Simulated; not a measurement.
# MgB2C2 (Pnnm): V_C-H, q = +3, part 2 of 2

One charge state (+3) of a complex in MgB2C2 (Pnnm), run in a cell of 80 host atoms with 1 C taken out and 1 H put in.

Plane-wave PAW DFT, PBEsol; relaxation and single points of a defect supercell at fixed charge in a uniform background.

So far: Starting point; Relaxation, PBEsol.

## 2. Relaxation, PBEsol (continued)

Level of this step: plane-wave PAW DFT, PBEsol; relaxation of all atoms of a defect supercell at fixed charge in a uniform background.

The steps of the relaxation:

| step | energy less that of the first step (eV) | largest force component (eV/Å) |
| --- | --- | --- |
| 1 | 0.0000 | 3.8852 |
| 2 | -5.2801 | 2.1571 |
| 3 | -6.7706 | 0.8616 |
| 4 | -6.9108 | 0.7011 |
| 5 | -6.9885 | 0.3979 |
| 6 | -7.0492 | 0.5136 |
| 7 | -7.1263 | 0.4970 |
| 8 | -7.0730 | 0.5359 |
| 9 | -7.1564 | 0.1190 |
| 10 | -7.1592 | 0.0985 |
| 11 | -7.1667 | 0.1376 |
| 12 | -7.1722 | 0.1943 |
| 13 | -7.1820 | 0.1176 |
| 14 | -7.0896 | 0.6762 |
| 15 | -7.1882 | 0.0639 |
| 16 | -7.1895 | 0.0372 |
| 17 | -7.1899 | 0.0121 |
| 18 | -7.1899 | 0.0121 |

Relaxation steps 8, 14 were tried and not accepted.

The atoms that moved most (Å, from the sites as typed, ahead of the random displacement, the mean shift of all atoms taken out):

| atom | dx | dy | dz | length |
| --- | --- | --- | --- | --- |
| H80 | -0.011 | -0.399 | 0.411 | 0.573 |
| B52 | 0.189 | 0.101 | -0.335 | 0.398 |
| B45 | -0.232 | 0.128 | 0.002 | 0.265 |
| B71 | 0.048 | -0.103 | 0.115 | 0.162 |
| Mg61 | 0.068 | -0.045 | 0.031 | 0.088 |
| C58 | -0.002 | 0.073 | -0.003 | 0.073 |
| Mg22 | 0.042 | -0.044 | -0.032 | 0.069 |
| C35 | -0.031 | 0.050 | -0.031 | 0.067 |

The largest force component ends at 0.0121 eV/Å, within the tolerance of 0.02 eV/Å. The energy fell by 7.19 eV, counted from the randomly displaced start.

Neighbours of the ideal centre at the end:

| atom | distance (Å) |
| --- | --- |
| H80 | 0.569 |
| B71 | 1.721 |
| B45 | 1.774 |
| B52 | 1.975 |
| Mg63 | 2.327 |
| Mg44 | 2.357 |
| Mg42 | 2.453 |
| C56 | 2.715 |
| C76 | 2.718 |
| C57 | 2.725 |
| C77 | 2.743 |
| C74 | 2.773 |

Neighbours of the added atoms: H80: B71 1.32, B45 1.92, Mg42 2.12 Å.

## 3. Single point on the relaxed structure

This run also reports how far each state near the gap is spread, and the spin density at the nuclei.

qp3_M2.point/input.yaml

```yaml
crystal:
  checkpoint: "../qp3_M2.relax.run"
  host: checkpoint
total_charge: 3
basis:
  ecutwfc: 420
  xc_grid: 2
hamiltonian:
  xc: pbesol
kpoints:
  mp_grid: { grid: [1, 1, 1] }
magnetization:
  spin_polarized: true
  initial_magnetization: 2
  spin_locking: { lock_magnetization: hard }
scf:
  occupations: { method: fixed }
  max_iter: 80
output:
  forces: true
  eigenvalues: true
  charged_corrections:
    epsilon: [10.49, 6.47, 9.37]
    static_epsilon: [15.98, 10.31, 13.23]
    defect_position: [0.497092, 0.282568, 0.625]
  eigenstates: { localisation: true }
  populations: true
  efg: {}
checkpoint:
  read: "../qp3_M2.relax.run"
  write: "../qp3_M2.point.run"
  compress: false
  write_wavefunctions: false
  write_every: 100000
```

Run with:

```sh
$ dft run input.yaml --threads 4 --pin off --max-ram 6594MiB --backend cpu --events-out ev --progress --plain --runs-dir out
```

Numbers of over 12 decimals in the logs are rounded to 6 here.

Output:

```text
[...]
crystal.checkpoint: the structure is that of <dir>, a `relax` run, at its step 18: its result, under pbesol at a charge of 3 e; 80 atoms read, 0 with a starting moment; crystal.structure_sha256 for this input is
[...]
Crystal: 80 atoms, lattice volume = 732.606 Å³
Basis set: ecut = 420 eV, 14317 PW (Γ), exchange–correlation on 120×120×150 points (8 copies of the dense FFT grid, shifted against one another)
Bands: 270, of which v1, the nominal top of the filled ones, is band 189 counted from 1 (188 counted from 0)
Symmetry: 1 space group operations
[...]
k-points: 1
[...]
Starting moments: Σ|m| = 2 μB on 80 of 80 sites; this step starts from the density that it was given
[...]
SCF iter   1: F=—  HF=-43175.070593 eV  |F-HF|=—  |Δ(HF+E_count)|=         —  Δρ=4.46e-7 (↑4.19e-7 ↓4.46e-7)  dr2=5.75e-9  dr2_m=3.37e-10  M=2.000 μB ∫|m|=2.156 μB  β_m=0.30  ethr=4.84e-12  ⟨swp⟩=3.5  Hψ=1272  notcnv=0
[...]
SCF iter   2: F=-43175.070593 eV  HF=-43175.070593 eV  |F-HF|=1.80e-9  |Δ(HF+E_count)|=   1.19e-9  Δρ=3.45e-7 (↑3.30e-7 ↓3.45e-7)  dr2=3.53e-9  dr2_m=2.16e-10  M=2.000 μB ∫|m|=2.156 μB  ethr=1.52e-12  ⟨swp⟩=2.0  Hψ=840  notcnv=0
SCF 1 converged in 2 iterations: F = -43175.070593 eV  dr2 = 3.53e-9
[...]
SCF converged after 2 iterations
Magnetization: 2.0000 μB (190.0000 up, 188.0000 down)
Absolute magnetization: 2.1599 μB (∫|ρ↑−ρ↓|, with the PAW one-centre terms)
[...]
Per-site moments (μB) at R_I (Å): [(0.000252801, 0.947606), (-0.000449682, 0.951376), (0.000709238, 0.948777), [... 77 left out ...]
Free energy (F): -43175.070593 eV
[...]
Internal energy: -43175.070593 eV  (E = F + TS)
E sigma→0 (E₀):  -43175.070593 eV
Fermi energy:    8.117899 (↑ 8.394327, ↓ 7.563075) eV
[...]
--- Forces (eV/Å), atoms counted from 1 ---
  atom   1  Mg     0.00153937     0.00076800    -0.00073039
  atom   2  Mg    -0.00116859    -0.00081004    -0.00021886
  [... 39 atoms left out ...]
  atom  42  Mg    -0.00550680     0.00709408     0.00268753
  [... 1 atom left out ...]
  atom  44  Mg     0.00018922    -0.00220306     0.00147908
  atom  45  B      0.01181728    -0.00025943     0.00840823
  [... 6 atoms left out ...]
  atom  52  B      0.01009875    -0.00234080    -0.00700536
  [... 3 atoms left out ...]
  atom  56  C     -0.00886694    -0.00019249    -0.01205195
  atom  57  C     -0.00165184     0.00210931     0.00602213
  [... 5 atoms left out ...]
  atom  63  Mg    -0.00516382     0.00067295     0.00118717
  [... 7 atoms left out ...]
  atom  71  B     -0.00200974     0.00250895    -0.00417369
  [... 4 atoms left out ...]
  atom  76  C     -0.00691734    -0.00041951     0.00477836
  [... 3 atoms left out ...]
  atom  80  H     -0.00106742    -0.00107369    -0.00258085
  max |Σ_I F_I| component: 2.98e-5 eV/Å
--- PAW observables at the nuclei: V_zz in 10²¹ V/m², potentials from the cell's mean, atoms counted from 1 ---
  [... 82 lines on atoms farther from the defect left out ...]
  atom  42  Mg V_zz =    +1.165286   η = 0.3652   by run symmetry: allowed
            electrostatic potential = -1101.764176 V   contact ρ = 7762.487362 e/Å³   contact ρ_s (e/Å³): all electrons +0.055904, valence +0.061510
  [... 2 lines on atoms farther from the defect left out ...]
  atom  44  Mg V_zz =    +0.874823   η = 0.5337   by run symmetry: allowed
[...]
atom  45  B  V_zz =    -3.310567   η = 0.9555   by run symmetry: allowed
[...]
atom  52  B  V_zz =    -3.965804   η = 0.2879   by run symmetry: allowed
[...]
atom  56  C  V_zz =    +2.224322   η = 0.3940   by run symmetry: allowed
[...]
atom  57  C  V_zz =    +1.842818   η = 0.8609   by run symmetry: allowed
[...]
atom  63  Mg V_zz =    +0.904154   η = 0.2649   by run symmetry: allowed
[...]
atom  71  B  V_zz =    -2.488681   η = 0.9910   by run symmetry: allowed
[...]
atom  76  C  V_zz =    +2.472738   η = 0.2824   by run symmetry: allowed
[...]
atom  80  H  V_zz =    +1.121253   η = 0.3225   by run symmetry: allowed
[...]
F Makov-Payne    = n/a  (the rows are of the electrons' constant alone; dft place-levels tells what screens the charge)
[...]
--- Band table (eV) ---
[...]
--- Löwdin populations: 80 sites ---
  site symbol       q [e]    m [muB]
     0     Mg      8.3093     0.0018
     1     Mg      8.3098    -0.0008
  [... 39 atoms left out ...]
    41     Mg      8.3173     0.0021
  [... 1 atom left out ...]
    43     Mg      8.3622     0.0534
    44      B      3.2187     0.2077
  [... 6 atoms left out ...]
    51      B      3.0006     0.0531
  [... 3 atoms left out ...]
    55      C      4.5806     0.0259
    56      C      4.6022     0.0127
  [... 5 atoms left out ...]
    62     Mg      8.3497     0.0428
  [... 7 atoms left out ...]
    70      B      3.2440     0.0450
  [... 4 atoms left out ...]
    75      C      4.5762     0.0305
  [... 3 atoms left out ...]
    79      H      1.0053     0.0139
  spilling = 0.005008 (of n_electrons = 378.000000)
```

It took 11 s on 4 threads of Intel Xeon Platinum 8375C at 2.90GHz (Ice Lake), shared host; peak memory 1.4 GiB; 42 s of CPU time.

States next to the filling edge at the first k-point, on the run's own zero (eigenstates.tsv). The participation number counts the atoms that a state is spread over, of 80; bands count from 0.

| spin | band | energy (eV) | occupation | participation | largest share on | share |
| --- | --- | --- | --- | --- | --- | --- |
| down | 182 | 6.866 | 1.00 | 45.8 | C36 | 0.06 |
| down | 183 | 6.998 | 1.00 | 27.9 | C20 | 0.09 |
| down | 184 | 7.007 | 1.00 | 31.5 | C17 | 0.09 |
| down | 185 | 7.070 | 1.00 | 29.7 | C54 | 0.08 |
| down | 186 | 7.128 | 1.00 | 31.6 | C75 | 0.07 |
| down | 187 | 7.563 | 1.00 | 54.6 | C20 | 0.03 |
| down | 188 | 7.841 | 0.00 | 30.7 | C13 | 0.04 |
| down | 189 | 8.692 | 0.00 | 27.0 | B45 | 0.11 |
| down | 190 | 9.182 | 0.00 | 31.4 | B52 | 0.09 |
| down | 191 | 9.296 | 0.00 | 34.5 | B71 | 0.07 |
| down | 192 | 9.531 | 0.00 | 40.5 | B45 | 0.06 |
| up | 184 | 6.986 | 1.00 | 31.7 | C17 | 0.09 |
| up | 185 | 7.039 | 1.00 | 29.5 | C16 | 0.08 |
| up | 186 | 7.104 | 1.00 | 32.1 | C75 | 0.07 |
| up | 187 | 7.495 | 1.00 | 54.2 | B45 | 0.04 |
| up | 188 | 7.684 | 1.00 | 30.7 | C13 | 0.04 |
| up | 189 | 8.394 | 1.00 | 29.3 | B45 | 0.10 |
| up | 190 | 9.113 | 0.00 | 27.7 | B52 | 0.12 |
| up | 191 | 9.255 | 0.00 | 33.9 | B71 | 0.08 |
| up | 192 | 9.486 | 0.00 | 39.9 | B45 | 0.06 |
| up | 193 | 9.588 | 0.00 | 60.0 | B52 | 0.03 |
| up | 194 | 9.627 | 0.00 | 58.0 | B52 | 0.04 |

Under PBEsol at the zone centre alone, the highest filled state is spin up, spread over 29 of 80 atoms, and the lowest empty one, 0.55 eV below it, is spin down, spread over 31 of 80 atoms.

Löwdin populations of the atoms near the centre, and their excess over far atoms of the same element, which can also hold differences between inequivalent host sites (the log counts sites from 0):

| atom | distance from the centre (Å) | electrons | excess |
| --- | --- | --- | --- |
| H80 | 0.57 | 1.005 | - |
| B71 | 1.72 | 3.244 | 0.142 |
| B45 | 1.77 | 3.219 | 0.117 |
| B52 | 1.97 | 3.001 | -0.101 |
| Mg63 | 2.33 | 8.350 | 0.039 |
| Mg44 | 2.36 | 8.362 | 0.052 |
| Mg42 | 2.45 | 8.317 | 0.007 |
| C56 | 2.72 | 4.581 | -0.024 |

The largest moments in the atoms' spheres: C54 0.04, B45 0.04, C53 0.03, C13 0.03, C72 0.03, C78 0.03 μB.

Isotropic hyperfine couplings from the contact spin densities (Fermi contact term with core polarisation, no dipolar part), the largest:

| atom | isotope | distance from the centre (Å) | contact spin density (e/Å³) | A (MHz) |
| --- | --- | --- | --- | --- |
| H80 | 1H | 0.57 | 0.0654 | 21.7 |
| Mg44 | 25Mg | 2.36 | 0.680 | -13.8 |
| C54 | 13C | 3.72 | 0.160 | 13.3 |
| Mg63 | 25Mg | 2.33 | 0.590 | -12.0 |
| C59 | 13C | 3.87 | 0.0601 | 5.0 |
| B71 | 11B | 1.72 | 0.0458 | 4.9 |
| B45 | 11B | 1.77 | 0.0430 | 4.6 |
| C79 | 13C | 3.87 | 0.0549 | 4.6 |
| Mg60 | 25Mg | 4.78 | 0.167 | -3.4 |
| Mg21 | 25Mg | 4.78 | 0.160 | -3.2 |

From the caveats of place-levels on the PBEsol run of this state at the zone centre alone, each cut to its opening words:

- charge +3 (2 μB): how wide its charge is, is not read beside other atoms or cores, and a band state would take no correction
- charge +3 (2 μB): its only k-point is the zone centre, where a defect's energies can be off by tenths of an eV or more
- charge +3 (2 μB): the far atoms show a dipole or second moment of the defect's charge, for which the correction takes or leaves out 0.179 eV: further moments aren't read, and [...]
- charge +3 (2 μB): its displacements don't fall off away from the defect: farther atoms stand 0.026 Å off the host's places
- charge +3 (2 μB): its moments are held at its close (magnetization.spin_locking), by a field of 0.276 eV a Bohr magneton, and its energy and levels are of the state that this [...]
- charge +3 (2 μB): flagged: stability check not made

## 4. Results

```
charge                                                                 : +3
total moment                                                           : 2.00 μB, locked in the input
energy over the lowest state of this charge, uncorrected               : 0.84 eV
energy gained in the first finished relaxation of this state as set up : 7.19 eV, from the start as set up
largest displacement from the places given at the start                : 0.57 Å
atoms nearest to the centre                                            : H 0.57, B 1.72, B 1.77, B 1.97, Mg 2.33, Mg 2.36 Å
highest filled state at the first k-point                              : spin up, spread over 29 of 80 atoms
lowest empty state at the first k-point                                : 0.55 eV below it, spin down, spread over 31 of 80 atoms
```

What this shows: At charge +3 the cell relaxes by 7.19 eV from its start (a figure that depends in part on that start) in its first finished relaxation; after the last one (PBEsol) atoms stand up to 0.57 Å from the places given at the start; at the first k-point the highest filled state is spread over 29 of 80 atoms and the lowest empty one lies 0.55 eV below it. place-levels (PBEsol) holds charge +3 at 0 μB (lowest) and 2 μB (0.24 eV over the lowest), and puts (+4/+3) at -0.07 eV (with band filling) (no change of the lowest state) and (+3/+2) at -0.15 eV (no change of the lowest state) above the valence top, with a gap of 1.29 eV. Another run of this charge, with another spin or start, lies 0.84 eV lower under PBEsol at the zone centre alone, so this is not the ground state. The energy fell by 7.190 eV from the randomly displaced start; against the sites as typed, H80 ends farthest off, by 0.57 Å, once the mean shift is taken out. Under PBEsol the spin or a carrier reads as spread out; as far as it is, those hyperfine couplings shrink as the cell grows and aren't those of a centre alone. What this leaves open: sampling at the zone centre alone can move energies of charged and open-shell states by tenths of an eV or more in cells of this size; the images are only 8.5 Å apart; PBEsol makes the gap too small and tends to spread out bound carriers.

[Logs are printed without paths, hosts, clocks, repeated set-up lines and the standing remarks that a program may print on its own settings, such as how far it seeks lower states.]

[Hosts, paths, dates, database ids (printed as entryN), source tags and the programs' standing remarks are cut or masked in the printed files.]

[A defect's name tells the site on which it was built; relaxed atoms can leave that site.]

[For some hosts the program warned that the k-mesh of the response run may be too coarse for force constants and the static dielectric constant; such warnings are not shown here.]
